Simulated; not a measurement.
# H_S (+2) in a 54-atom cell of MgS (F-43m), part 2 of 2

Aim: the structure, spin and electronic states of H_S in MgS (F-43m) with charge +2. The model is a cell of 54 host atoms with 1 S taken out and 1 H put in.

Plane-wave PAW DFT, r2SCAN; relaxation and single points of a defect supercell at fixed charge in a uniform background.

So far: Set-up; Geometry, r2SCAN.

## Step 3: Levels and charges at this geometry

Level of this step: plane-wave PAW DFT, r2SCAN; single point of a charged defect supercell on the structure relaxed with r2SCAN; PAW set soft_1.

Defect states can disperse in a cell of this size, so the energy is taken again at a 2×2×2 shifted mesh, on the relaxed structure. This run also reports how far each state near the gap is spread, and the spin density at the nuclei.

The sampling is now a 2×2×2 shifted mesh.

Contents of qp2_M1.point/input.yaml:

```yaml
crystal:
  checkpoint: "../qp2_M1.relax.run"
  host: checkpoint
total_charge: 2
basis:
  ecutwfc: 500
  xc_grid: 2
hamiltonian:
  xc: r2scan
  pseudopotentials: { kind: paw, paw: { folder: soft_1 } }
kpoints:
  mp_grid: { grid: [2, 2, 2], shift: [0.5, 0.5, 0.5] }
magnetization:
  spin_polarized: true
  initial_magnetization: 1
  spin_locking: { lock_magnetization: hard }
scf:
  occupations: { method: fermi_dirac, width: 0.01 }
  max_iter: 60
output:
  forces: true
  eigenvalues: true
  charged_corrections:
    epsilon: 4.14
    static_epsilon: 6.73
    defect_position: [0.416667, 0.416667, 0.416667]
  eigenstates: { localisation: true }
  populations: true
  efg: {}
checkpoint:
  read: "../qp2_M1.relax.run"
  write: "../qp2_M1.point.run"
  compress: false
  write_wavefunctions: false
  write_every: 100000
```

Run with:

```sh
> dft run input.yaml --threads 4 --pin off --max-ram 15073MiB --backend cpu --events-out ev --progress --plain --runs-dir out
```

Numbers of over 12 decimals in the logs are rounded to 6 here.

Log:

```text
[...]
crystal.checkpoint: the structure is that of <dir>, a `relax` run, at its step 14: its result, under r2scan at a charge of 2 e; 54 atoms read, 0 with a starting moment; crystal.structure_sha256 for this input is
[...]
Crystal: 54 atoms, lattice volume = 1226.153 Å³
Basis set: ecut = 500 eV, 30923 PW (Γ), exchange–correlation on 180×180×180 points (8 copies of the dense FFT grid, shifted against one another)
Bands: 267, of which v1, the nominal top of the filled ones, is band 213 counted from 1 (212 counted from 0)
Symmetry: 1 space group operations
[...]
k-points: 4 of 8 (time reversal used)
[...]
Stability of the state it starts from, as read at its close in the collinear treatment: not read, because the mixer in use, unlike msr1, does not test its closes by its own steps (another_mixer); its run was given moments
Starting moments: Σ|m| = 1 μB on 54 of 54 sites; this step starts from the density that it was given
[...]
SCF iter  16: F=-75672.697333 eV  HF=-75672.697333 eV  |F-HF|=4.83e-8  |Δ(HF+E_count)|=   6.66e-8  Δρ=8.29e-7 (↑8.29e-7 ↓8.29e-7)  dr2=7.24e-8  dr2_τ=2.57e-10  dr2_m=3.30e-10  M=1.000 μB ∫|m|=1.089 μB  ethr=2.35e-11  ⟨swp⟩=13.4  Hψ=10539  notcnv=0
SCF 1 converged in 16 iterations: F = -75672.697333 eV  dr2 = 7.24e-8
[...]
this state was not tested for a lower state beside it, because the mixer in use, unlike msr1, does not test its closes by its own steps (another_mixer; see scf.mixing.algorithm and scf.lower_state_search)
SCF converged after 16 iterations
Magnetization: 1.0000 μB (213.0000 up, 212.0000 down)
Absolute magnetization: 1.0868 μB (∫|ρ↑−ρ↓|, with the PAW one-centre terms)
[...]
Per-site moments (μB) at R_I (Å): [(0.00108541, 1.009875), (0.024580, 1.009893), (5.305648197340429e-5, 1.007801), [... 51 left out ...]
Free energy (F): -75672.697333 eV
[...]
Internal energy: -75672.693809 eV  (E = F + TS)
E sigma→0 (E₀):  -75672.695571 eV
Entropy (-TS):   -0.003523 eV (-0.065 meV/atom)
Fermi energy:    2.628678 (↑ 4.808567, ↓ 2.628678) eV
[...]
--- Forces (eV/Å), atoms counted from 1 ---
  atom   1  Mg     0.04966737    -0.03143570    -0.01979283
  atom   2  S     -0.02363643    -0.00516931    -0.00811366
  [... 19 atoms left out ...]
  atom  22  S     -0.01881137     0.00692092     0.02225748
  [... 1 atom left out ...]
  atom  24  S      0.00037539    -0.00346047    -0.00385138
  [... 2 atoms left out ...]
  atom  27  Mg     0.02101421     0.00697582     0.00640640
  atom  28  H      0.00655015    -0.00494443    -0.01279616
  atom  29  Mg    -0.00859466    -0.00561134     0.02241159
  atom  30  S     -0.03258386     0.00332284    -0.00026832
  [... 1 atom left out ...]
  atom  32  S     -0.00350006    -0.00304112    -0.00359714
  atom  33  Mg    -0.00719079     0.02016427    -0.00222119
  atom  34  S     -0.03374522     0.00400740    -0.00137486
  [... 10 atoms left out ...]
  atom  45  Mg    -0.00247717     0.01430983     0.01662332
  [... 9 atoms left out ...]
  max |Σ_I F_I| component: 2.27e-2 eV/Å
--- PAW observables at the nuclei: V_zz in 10²¹ V/m², potentials from the cell's mean, atoms counted from 1 ---
  [... 42 lines on atoms farther from the defect left out ...]
  atom  22  S  V_zz =    +1.312426   η = 0.9984   by run symmetry: allowed
            electrostatic potential = -1630.065073 V   contact ρ = 19864.380898 e/Å³   contact ρ_s (e/Å³): all electrons +0.044435, valence +0.037343
  [... 2 lines on atoms farther from the defect left out ...]
  atom  24  S  V_zz =    +1.611898   η = 0.8740   by run symmetry: allowed
[...]
atom  27  Mg V_zz =    +1.812372   η = 0.1958   by run symmetry: allowed
[...]
atom  28  H  V_zz =    -0.203855   η = 0.0608   by run symmetry: allowed
[...]
atom  29  Mg V_zz =    +1.912655   η = 0.2098   by run symmetry: allowed
[...]
atom  30  S  V_zz =    +1.301636   η = 0.8945   by run symmetry: allowed
[...]
atom  32  S  V_zz =    +1.595643   η = 0.9017   by run symmetry: allowed
[...]
atom  33  Mg V_zz =    +1.848986   η = 0.2149   by run symmetry: allowed
[...]
atom  34  S  V_zz =    +1.279908   η = 0.9524   by run symmetry: allowed
[...]
atom  45  Mg V_zz =    +4.480061   η = 0.0082   by run symmetry: allowed
[...]
--- Charged-cell corrections in eV (Makov–Payne, q = +2.000 e, ε = 4.140 of the electrons, 6.730 with the ions) ---
[...]
E_corr1          = +1.877181  (monopole, q²α_M/2εL)
  F Makov-Payne    = n/a  (the rows are of the electrons' constant alone; dft place-levels tells what screens the charge)
[...]
--- Band table (eV; the first three rows and the last of 8) ---
[...]
[... further k-points left out ...]
--- Löwdin populations: 54 sites ---
  site symbol       q [e]    m [muB]
     0     Mg      8.5592    -0.0023
     1      S      7.2837     0.0369
  [... 19 atoms left out ...]
    21      S      7.2795     0.0362
  [... 1 atom left out ...]
    23      S      7.2855     0.0267
  [... 2 atoms left out ...]
    26     Mg      8.5632    -0.0010
    27      H      1.6566    -0.0001
    28     Mg      8.5628    -0.0007
    29      S      7.2802     0.0353
  [... 1 atom left out ...]
    31      S      7.2851     0.0275
    32     Mg      8.5632    -0.0008
    33      S      7.2794     0.0364
  [... 10 atoms left out ...]
    44     Mg      8.5565    -0.0004
  [... 9 atoms left out ...]
  spilling = 0.006915 (of n_electrons = 425.000000)
```

Wall time 5.9 min (4 threads of Arm Neoverse V2, shared host); peak memory 8.2 GiB; 23 min of CPU time.

Under r2SCAN at a 2×2×2 shifted mesh the largest force component on this structure is 0.06 eV/Å.

From eigenstates.tsv, first k-point; energies on the run's zero. The participation number counts the atoms that a state is spread over, of 54; bands count from 0.

```
spin  band  energy (eV)  occupation  participation  largest share on  share
down   205        2.411        1.00           23.4                S2   0.08
down   206        2.446        1.00           26.2               S38   0.06
down   207        2.469        1.00           23.9               S36   0.10
down   208        2.475        1.00           28.1               S20   0.06
down   209        2.519        1.00           30.1               S34   0.05
down   210        2.542        1.00           31.6               S38   0.05
down   211        2.664        0.03           27.4                S6   0.06
down   212        2.702        0.00           26.7               S20   0.06
down   213        7.001        0.00           27.5               H28   0.11
down   214        7.369        0.00           32.0               H28   0.09
down   215        7.486        0.00           12.8               H28   0.18
  up   207        2.405        1.00           24.5               S36   0.10
  up   208        2.416        1.00           28.6               S20   0.07
  up   209        2.467        1.00           30.4               S34   0.05
  up   210        2.475        1.00           31.8                S2   0.05
  up   211        2.606        1.00           28.6                S6   0.05
  up   212        2.624        1.00           28.8               S20   0.05
  up   213        6.993        0.00           27.8               H28   0.11
  up   214        7.362        0.00           32.1               H28   0.09
  up   215        7.479        0.00           12.9               H28   0.18
  up   216        7.490        0.00           13.7              Mg45   0.19
  up   217        7.665        0.00           46.9              Mg45   0.05
```

Valence electrons by atom (Löwdin), nearest atoms first, with the excess over far atoms of the same element, which can also hold differences between inequivalent host sites (the log counts sites from 0):

| atom | distance from the centre (Å) | electrons | excess |
| --- | --- | --- | --- |
| H28 | 0.39 | 1.657 | - |
| Mg27 | 2.37 | 8.563 | 0.004 |
| Mg33 | 2.38 | 8.563 | 0.004 |
| Mg29 | 2.38 | 8.563 | 0.003 |
| Mg45 | 2.94 | 8.557 | -0.003 |
| S30 | 3.94 | 7.280 | 0.006 |
| S24 | 3.94 | 7.286 | 0.011 |
| S34 | 3.94 | 7.279 | 0.005 |

The largest moments in the atoms' spheres: S14 0.04, S6 0.04, S18 0.04, S20 0.04, S38 0.04, S50 0.04 μB.

Contact couplings A = (2/3) μ0 ge μB gN μN ρs / (2S h), for each element's most abundant magnetic isotope:

```
atom  isotope  distance from the centre (Å)  contact spin density (e/Å³)  A (MHz)
 S14      33S                          5.68                       0.0822      4.2
  S6      33S                          5.67                       0.0818      4.2
 S18      33S                          5.67                       0.0814      4.1
 S20      33S                          6.94                       0.0795      4.0
 S38      33S                          5.66                       0.0766      3.9
 S50      33S                          5.66                       0.0761      3.9
 S42      33S                          5.65                       0.0755      3.8
 S36      33S                          6.93                       0.0683      3.5
  S4      33S                          6.93                       0.0579      2.9
  S8      33S                          6.92                       0.0569      2.9
```

From the caveats of place-levels on the r2SCAN run of this state at a 2×2×2 shifted mesh, each cut to its opening words:

- charge +2 (1 μB): it parts from the run at its places by a charge that spreads by about 2.8 Å along one vector (1.7 Å or more is wide), by its potential at epsilon 4.14, taken [...]
- charge +2 (1 μB): a band-filling correction moves a carrier to the host's band edge, which changes its energy by -0.546 eV
- charge +2 (1 μB): flagged: stability check not made

## Step 4: Results

| Quantity | Value |
| --- | --- |
| charge | +2 |
| total moment | 1.00 μB, locked in the input |
| energy gained in the first finished relaxation of this state as set up | 0.70 eV, from the randomly displaced start |
| largest displacement from the ideal sites | 0.48 Å |
| neighbours of H28 | Mg 2.26, Mg 2.26, Mg 2.28, Mg 3.33, S 3.65, S 3.66, S 3.66 Å |
| move of H28 off its site | 0.39 Å |
| states at the filling edge | filled in part |
| largest moment in an atom's sphere | 0.04 μB on S14; 6 others come within a tenth of that |

At charge +2 the cell relaxes by 0.70 eV from its start (a figure that depends in part on that start) in its first finished relaxation; after the last one (r2SCAN) atoms stand up to 0.48 Å from the ideal sites. place-levels (r2SCAN) holds charge +2 at 1 μB, and puts (+2/+1) at 0.00 eV (with band filling) above the valence top, with a gap of 4.14 eV. The energy fell by 0.698 eV from the randomly displaced start; against the sites as typed, Mg45 ends farthest off, by 0.48 Å, once the mean shift is taken out. Against a neutral run at the same places, place-levels reads the difference in charge as wide (2.78 Å where it is widest against the cell, wide from 1.70 Å); the carrier so read can be that of either run. Under r2SCAN at a 2×2×2 shifted mesh, some levels at the filling edge are filled in part, under a smearing of 0.01 eV. Under r2SCAN at a 2×2×2 shifted mesh, the place-levels run that reads this state adds a band-filling term of -0.55 eV, which it does where it finds carriers beyond a band edge of the host. Under r2SCAN the spin or a carrier reads as spread out; as far as it is, those hyperfine couplings shrink as the cell grows and aren't those of a centre alone. Keep in mind: r2SCAN makes the gap too small and tends to spread out bound carriers.

[Logs are printed without paths, hosts, clocks, repeated set-up lines and the standing remarks that a program may print on its own settings, such as how far it seeks lower states.]

[Hosts, paths, dates, database ids (printed as entryN), source tags and the programs' standing remarks are cut or masked in the printed files.]

[A defect's name tells the site on which it was built; relaxed atoms can leave that site.]

[For some hosts the program warned that the k-mesh of the response run may be too coarse for force constants and the static dielectric constant; such warnings are not shown here.]
